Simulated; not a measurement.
# The complex V_Zn-H in ZnS (F-43m) at charge −1, part 2 of 2

One charge state (−1) of a complex in ZnS (F-43m), run in a cell of 54 host atoms with 1 Zn taken out and 1 H put in.

Plane-wave PAW DFT, r2SCAN; relaxation and single points of a defect supercell at fixed charge in a uniform background.

So far. Step 2 (Relaxing the atoms, r2SCAN): Neighbours of the added atoms: H54: S22 1.36, S40 2.82, S24 2.83 Å.

**3. Single point on the relaxed structure**

Level of this step: plane-wave PAW DFT, r2SCAN; single point of a charged defect supercell on the structure relaxed with r2SCAN; PAW set soft_1.

The relaxed structure is kept and the sampling changed to a 2×2×2 shifted mesh. This run also reports how far each state near the gap is spread.

The sampling is now a 2×2×2 shifted mesh.

qm1.point/input.yaml reads:

```yaml
crystal:
  checkpoint: "../qm1.relax.run"
  host: checkpoint
total_charge: -1
basis:
  ecutwfc: 500
  xc_grid: 2
hamiltonian:
  xc: r2scan
  pseudopotentials: { kind: paw, paw: { folder: soft_1 } }
kpoints:
  mp_grid: { grid: [2, 2, 2], shift: [0.5, 0.5, 0.5] }
scf:
  occupations: { method: fermi_dirac, width: 0.01 }
  max_iter: 100
output:
  forces: true
  eigenvalues: true
  charged_corrections:
    epsilon: 6.09
    static_epsilon: 9.21
    defect_position: [0.666667, 0.333333, 0.666667]
  eigenstates: { localisation: true }
  populations: true
  band_densities: [{ bands: [v1, v1] }, { bands: [c1, c1] }]
  write_density: true
  write_potential: true
  volumetric_format: npy
  elf: true
checkpoint:
  read: "../qm1.relax.run"
  write: "../qm1.point.run"
  compress: false
  write_wavefunctions: false
  write_every: 100000
```

Run with:

```
dft run input.yaml --threads 4 --pin off --max-ram 15073MiB --backend cpu --events-out ev --progress --plain --runs-dir out
```

Numbers of over 12 decimals in the logs are rounded to 6 here.

The program printed:

```text
[...]
crystal.checkpoint: the structure is that of <dir>, a `relax` run, at its step 6: its result, under r2scan at a charge of -1 e; 54 atoms read, 0 with a starting moment; crystal.structure_sha256 for this input is
[...]
Crystal: 54 atoms, lattice volume = 1057.178 Å³
Basis set: ecut = 500 eV, 26813 PW (Γ), exchange–correlation on 180×180×180 points (8 copies of the dense FFT grid, shifted against one another)
Bands: 292, of which v1, the nominal top of the filled ones, is band 238 counted from 1 (237 counted from 0)
Symmetry: 1 space group operations
[...]
k-points: 4 of 8 (time reversal used)
[...]
Stability of the state it starts from, as read at its close in the unpolarized treatment: not read negative (Ritz values of 1 − χ₀K, real part plus size of imaginary part, from 1.0 to 1.6, by its mixing steps under no symmetry)
[...]
SCF iter   7: F=-110984.746896 eV  HF=-110984.746896 eV  |F-HF|=1.14e-8  |Δ(HF+E_count)|=   7.13e-7  Δρ=2.55e-6  dr2=5.21e-8  dr2_τ=2.91e-9  ethr=2.10e-11  ⟨swp⟩=18.8  Hψ=12161  notcnv=0
SCF 1 converged in 7 iterations: F = -110984.746896 eV  dr2 = 5.21e-8
[...]
SCF converged after 7 iterations
Free energy (F): -110984.746896 eV
[...]
Internal energy: -110984.746896 eV  (E = F + TS)
E sigma→0 (E₀):  -110984.746896 eV
Fermi energy:    7.054445 eV
[...]
--- Forces (eV/Å), atoms counted from 1 ---
  atom   1  Zn     0.02415625     0.03376413     0.02052814
  atom   2  S     -0.01603034    -0.03035692    -0.03653302
  [... 8 atoms left out ...]
  atom  11  Zn     0.02417255     0.03119354     0.03001753
  [... 10 atoms left out ...]
  atom  22  S     -0.01881667    -0.01145347    -0.02492942
  [... 1 atom left out ...]
  atom  24  S     -0.04513111    -0.06870791     0.08227831
  [... 3 atoms left out ...]
  atom  28  S     -0.06077330     0.07252031    -0.05380327
  [... 6 atoms left out ...]
  atom  35  Zn     0.04418308     0.01936400     0.01571651
  [... 4 atoms left out ...]
  atom  40  S      0.08388804    -0.04754463    -0.06640600
  [... 2 atoms left out ...]
  atom  43  Zn     0.02614069     0.02917436     0.02303798
  [... 6 atoms left out ...]
  atom  50  Zn     0.02228512     0.01829205     0.03411931
  [... 1 atom left out ...]
  atom  52  Zn     0.03455957     0.02370653     0.03478567
  [... 1 atom left out ...]
  atom  54  H      0.02222430     0.01270405     0.01862807
  max |Σ_I F_I| component: 1.17e-3 eV/Å
--- Charged-cell corrections in eV (Makov–Payne, q = -1.000 e, ε = 6.090 of the electrons, 9.210 with the ions) ---
[...]
E_corr1          = +0.335193  (monopole, q²α_M/2εL)
  F Makov-Payne    = n/a  (the rows are of the electrons' constant alone; dft place-levels tells what screens the charge)
[...]
--- Band table (eV) ---
[...]
[... further k-points left out ...]
--- Löwdin populations: 54 sites ---
  site symbol       q [e]
     0     Zn     10.6806
     1      S      7.1409
  [... 8 atoms left out ...]
    10     Zn     10.6844
  [... 10 atoms left out ...]
    21      S      6.6595
  [... 1 atom left out ...]
    23      S      7.1228
  [... 3 atoms left out ...]
    27      S      7.1226
  [... 6 atoms left out ...]
    34     Zn     10.6824
  [... 4 atoms left out ...]
    39      S      7.1222
  [... 2 atoms left out ...]
    42     Zn     10.6844
  [... 6 atoms left out ...]
    49     Zn     10.6823
  [... 1 atom left out ...]
    51     Zn     10.6845
  [... 1 atom left out ...]
    53      H      0.8327
  spilling = 0.010729 (of n_electrons = 476.000000)
--- Band densities, each state counted as filled ---
  window                                       electrons  max residual (eV)  cut levels
  bands: [v1, v1]                               2.000000             1.9e-9           0
  bands: [c1, c1]                               2.000000             2.1e-4           0
```

Wall time 2.9 min (4 threads of Arm Neoverse V2, shared host); peak memory 7 GiB.

Under r2SCAN at a 2×2×2 shifted mesh the largest force component on this structure is 0.08 eV/Å.

States next to the filling edge at the first k-point, on the run's own zero (eigenstates.tsv). The participation number counts the atoms that a state is spread over, of 54; bands count from 0.

| spin | band | energy (eV) | occupation | participation | largest share on | share |
| --- | --- | --- | --- | --- | --- | --- |
| both | 232 | 4.822 | 2.00 | 32.3 | S53 | 0.07 |
| both | 233 | 4.825 | 2.00 | 40.9 | S28 | 0.04 |
| both | 234 | 5.081 | 2.00 | 28.3 | S40 | 0.11 |
| both | 235 | 5.082 | 2.00 | 28.4 | S28 | 0.09 |
| both | 236 | 5.559 | 2.00 | 10.1 | S40 | 0.26 |
| both | 237 | 5.560 | 2.00 | 9.9 | S28 | 0.21 |
| both | 238 | 8.543 | 0.00 | 50.4 | Zn33 | 0.03 |
| both | 239 | 9.180 | 0.00 | 42.1 | S22 | 0.05 |
| both | 240 | 9.462 | 0.00 | 37.7 | Zn21 | 0.06 |
| both | 241 | 9.583 | 0.00 | 45.4 | Zn21 | 0.04 |
| both | 242 | 9.588 | 0.00 | 45.5 | Zn41 | 0.04 |

Under r2SCAN at the first k-point of a 2×2×2 shifted mesh, the highest filled state is spread over 10 of 54 atoms, and the lowest empty one, 2.98 eV above it, is spread over 50 of 54 atoms.

Valence electrons by atom (Löwdin), nearest atoms first, with the excess over far atoms of the same element, which can also hold differences between inequivalent host sites (the log counts sites from 0):

| atom | distance from the centre (Å) | electrons | excess |
| --- | --- | --- | --- |
| H54 | 1.11 | 0.833 | - |
| S28 | 2.27 | 7.123 | -0.022 |
| S24 | 2.27 | 7.123 | -0.022 |
| S40 | 2.27 | 7.122 | -0.023 |
| S22 | 2.47 | 6.659 | -0.485 |
| Zn43 | 3.71 | 10.684 | 0.004 |
| Zn52 | 3.71 | 10.684 | 0.005 |
| Zn11 | 3.71 | 10.684 | 0.004 |

Smooth density of the highest filled band in the ac plane at fractional y = 0.333, through the centre, with atoms of Zn and H within 0.45 Å of it.

Values in units of 1e-2 Å⁻³, 13 rows by 16 columns, each cell a mean:
```
0.1 0.0 0.1 0.0 0.0 1.6 0.8 0.6 0.7 0.2 1.2 0.7 0.0 0.1 0.0 0.0
0.0 0.0 0.0 0.1 0.1 0.0 0.1 0.3 2.8 4.8 1.3 0.1 0.0 0.1 0.1 0.1
0.0 0.0 0.0 0.0 0.1 0.0 0.0 0.1 1.5 4.7 2.8 0.4 0.0 0.0 0.1 0.1
0.1 0.0 0.0 0.0 0.1 0.1 0.0 0.0 0.1 0.4 0.5 0.2 0.2 0.1 0.1 0.4
1.5 0.1 0.3 0.1 0.1 0.4 0.0 0.1 0.0 0.0 0.0 0.2 1.4 2.3 0.4 1.0
0.1 0.0 0.4 0.6 0.2 0.1 0.0 0.1 0.3 0.1 0.0 0.1 1.3 4.5 2.0 0.3
0.4 0.1 0.1 0.3 0.3 0.1 0.0 0.0 0.2 0.3 0.1 0.0 0.2 0.8 1.1 1.0
0.3 0.0 0.0 0.0 0.1 0.1 0.0 0.0 0.0 0.0 0.0 0.0 0.0 0.0 0.2 0.6
2.7 0.1 0.3 0.1 0.2 1.1 0.1 0.1 0.1 0.0 0.4 0.2 0.0 0.0 0.1 1.6
0.3 0.2 0.6 0.6 0.2 0.1 0.1 0.1 0.3 0.2 0.0 0.1 0.0 0.1 0.0 0.0
0.0 0.0 0.2 0.8 1.1 0.3 0.0 0.0 0.5 0.9 0.3 0.0 0.0 0.0 0.1 0.1
0.0 0.0 0.0 0.2 0.4 0.2 0.0 0.0 0.1 0.2 0.2 0.0 0.0 0.0 0.0 0.0
0.1 0.0 0.0 0.0 0.4 2.8 0.3 0.4 0.3 0.1 1.8 0.2 0.0 0.0 0.0 0.1
```
Columns run along a (11.4 Å), rows up along c (11.4 Å). Atoms in or near the plane, at fractional coordinates: Zn at (0.00, 0.00), Zn at (0.00, 0.34), Zn at (0.99, 0.66), Zn at (0.34, 0.00), Zn at (0.33, 0.33), Zn at (0.32, 0.67), Zn at (0.66, 0.99), Zn at (0.67, 0.32), H at (0.63, 0.63).

Smooth density of the lowest empty band in the ac plane at fractional y = 0.333, through the centre, with atoms of Zn and H within 0.45 Å of it.

Ten steps, logarithmic in the rise over the least value, from '_' (0.02 × 1e-2 Å⁻³) to '@' (1.20 × 1e-2 Å⁻³), each cell a mean:
```
%%****++--::----++++**##==::____::..::==++####****==::----++++**
********--==++++====++++++==::--++++==--==++++**++====****====++
**####**==--**####++--==++++====++**++====++****++====**##**==--
==**####**====++****==--==========++++========++++==--++****==::
==****####****++==++========------------::----==============----
******############******++++==----::..____..::----====++++++++++
**##########%%%%##**##******==----::::..______..::--==++****++**
%%**##******########@@##****++==--::----::..____..::--==++++++%%
##****++====++++****##**++++==----::::====--..____::--========**
++++**++--++****++==++****++----====--------::....::--++++==--==
==++**++--==##%%##++--++++++--..==++++==::::::::::::==++**++--..
::==++++==--++**##**==--==++==::::==++==--::----------++++++==..
..--==++++==------========++====--..::--========------====--::__
--====++++++++**++++++**++++++==========++++++++============::::
==++++++==++**####****####**++====++****++++****++==--==++++====
%%++++========**##**@@%%****++==--==++****%%####**++----==++++##
##**++==--======++**##%%****====++==--++**%%@@##**++++++====++**
**####++==++##**++++**####**====####**==**##**####++++**##++--++
**####**++++######++==**##**++::**####**++##%%%%##**==++##**==--
==++******++++****++====++++++----++**++==++########++--==++==::
==++********++++====--====++++====------==++**######**++====----
******************++++++++++++++++++++++++****############******
**##****++****####**++++++========++**++++**####******######****
%%******====++**##**%%##====::..::--++++**%%**##**++==++**##++%%
```
Columns run along a (11.4 Å), rows up along c (11.4 Å). Atoms in or near the plane, at fractional coordinates: Zn at (0.00, 0.00), Zn at (0.00, 0.34), Zn at (0.99, 0.66), Zn at (0.34, 0.00), Zn at (0.33, 0.33), Zn at (0.32, 0.67), Zn at (0.66, 0.99), Zn at (0.67, 0.32), H at (0.63, 0.63).

ELF in the ac plane at fractional y = 0.333, through the centre, with atoms of Zn and H within 0.45 Å of it. It is the smooth field of the valence electrons, not physical close to the nuclei.

Ten even steps from '0' (0.00) to '9' (0.93), each cell a mean:
```
00126887310001267642000015777410
11126888841111378886210115888852
21125888885211378888731114888886
52113688887311258999863112588887
42000246666310025899874100246776
21000011112210000246642000011222
11111111100111000000100001111100
00124542100011233443100035642100
00126876310001366799720158887310
11127888741111488789961158998742
21125888885211489878862027998875
42113688887410158988641004788887
42000256766310014677641000256665
21100012222210000222221000012221
01111111100111111111001111111100
00123442100001244321000113443100
00126776310001377752000014777410
11126888741111378887310114888862
31126888885211378888731113788886
52013688887410147888863112578888
52000256775310013577753100146776
21000012222110001122221000012222
01111111100111111111001111111100
00124542100001244310000113442100
```
Columns run along a (11.4 Å), rows up along c (11.4 Å). Atoms in or near the plane, at fractional coordinates: Zn at (0.00, 0.00), Zn at (0.00, 0.34), Zn at (0.99, 0.66), Zn at (0.34, 0.00), Zn at (0.33, 0.33), Zn at (0.32, 0.67), Zn at (0.66, 0.99), Zn at (0.67, 0.32), H at (0.63, 0.63).

From the caveats of place-levels on the r2SCAN run of this state at a 2×2×2 shifted mesh, each cut to its opening words:

- charge −1: it parts from the run at its places by a charge that spreads by about 2.3 Å along one vector (1.6 Å or more is wide), by its potential at epsilon 6.09, taken [...]

**4. Outcome**

```yaml
charge: −1
total_moment: none, the run has no spin polarisation
energy_gained_in_the_first_finished_relaxation_of_this_state_as_set_up: 1.11 eV, from the start as set up
largest_displacement_from_the_places_given_at_the_start: 0.27 Å
atoms_nearest_to_the_centre: H 1.11, S 2.27, S 2.27, S 2.27, S 2.47, Zn 3.71, Zn 3.71, Zn 3.71, Zn 3.76, Zn 3.76, Zn 3.76, Zn 3.76, Zn 3.76, Zn 3.76 Å
highest_filled_state_at_the_first_k_point: spread over 10 of 54 atoms
lowest_empty_state_at_the_first_k_point: 2.98 eV above it, spread over 50 of 54 atoms
```

In words: At charge −1 the cell relaxes by 1.11 eV from its start (a figure that depends in part on that start) in its first finished relaxation; after the last one (r2SCAN) atoms stand up to 0.27 Å from the places given at the start; at the first k-point the highest filled state is spread over 10 of 54 atoms and the lowest empty one lies 2.98 eV above it. place-levels (r2SCAN) holds charge −1 at 0 μB (lowest) and 2 μB (3.59 eV over the lowest), and puts (0/−1) at 0.28 eV above the valence top, with a gap of 2.70 eV. The energy fell by 1.106 eV from the randomly displaced start; against the sites as typed, H54 ends farthest off, by 0.27 Å, once the mean shift is taken out. Against a neutral run at the same places, place-levels reads the difference in charge as wide (2.31 Å where it is widest against the cell, wide from 1.62 Å); the carrier so read can be that of either run. Limits: r2SCAN makes the gap too small and tends to spread out bound carriers.

[Logs are printed without paths, hosts, clocks, repeated set-up lines and the standing remarks that a program may print on its own settings, such as how far it seeks lower states.]

[Hosts, paths, dates, database ids (printed as entryN), source tags and the programs' standing remarks are cut or masked in the printed files.]

[A defect's name tells the site on which it was built; relaxed atoms can leave that site.]

[For some hosts the program warned that the k-mesh of the response run may be too coarse for force constants and the static dielectric constant; such warnings are not shown here.]
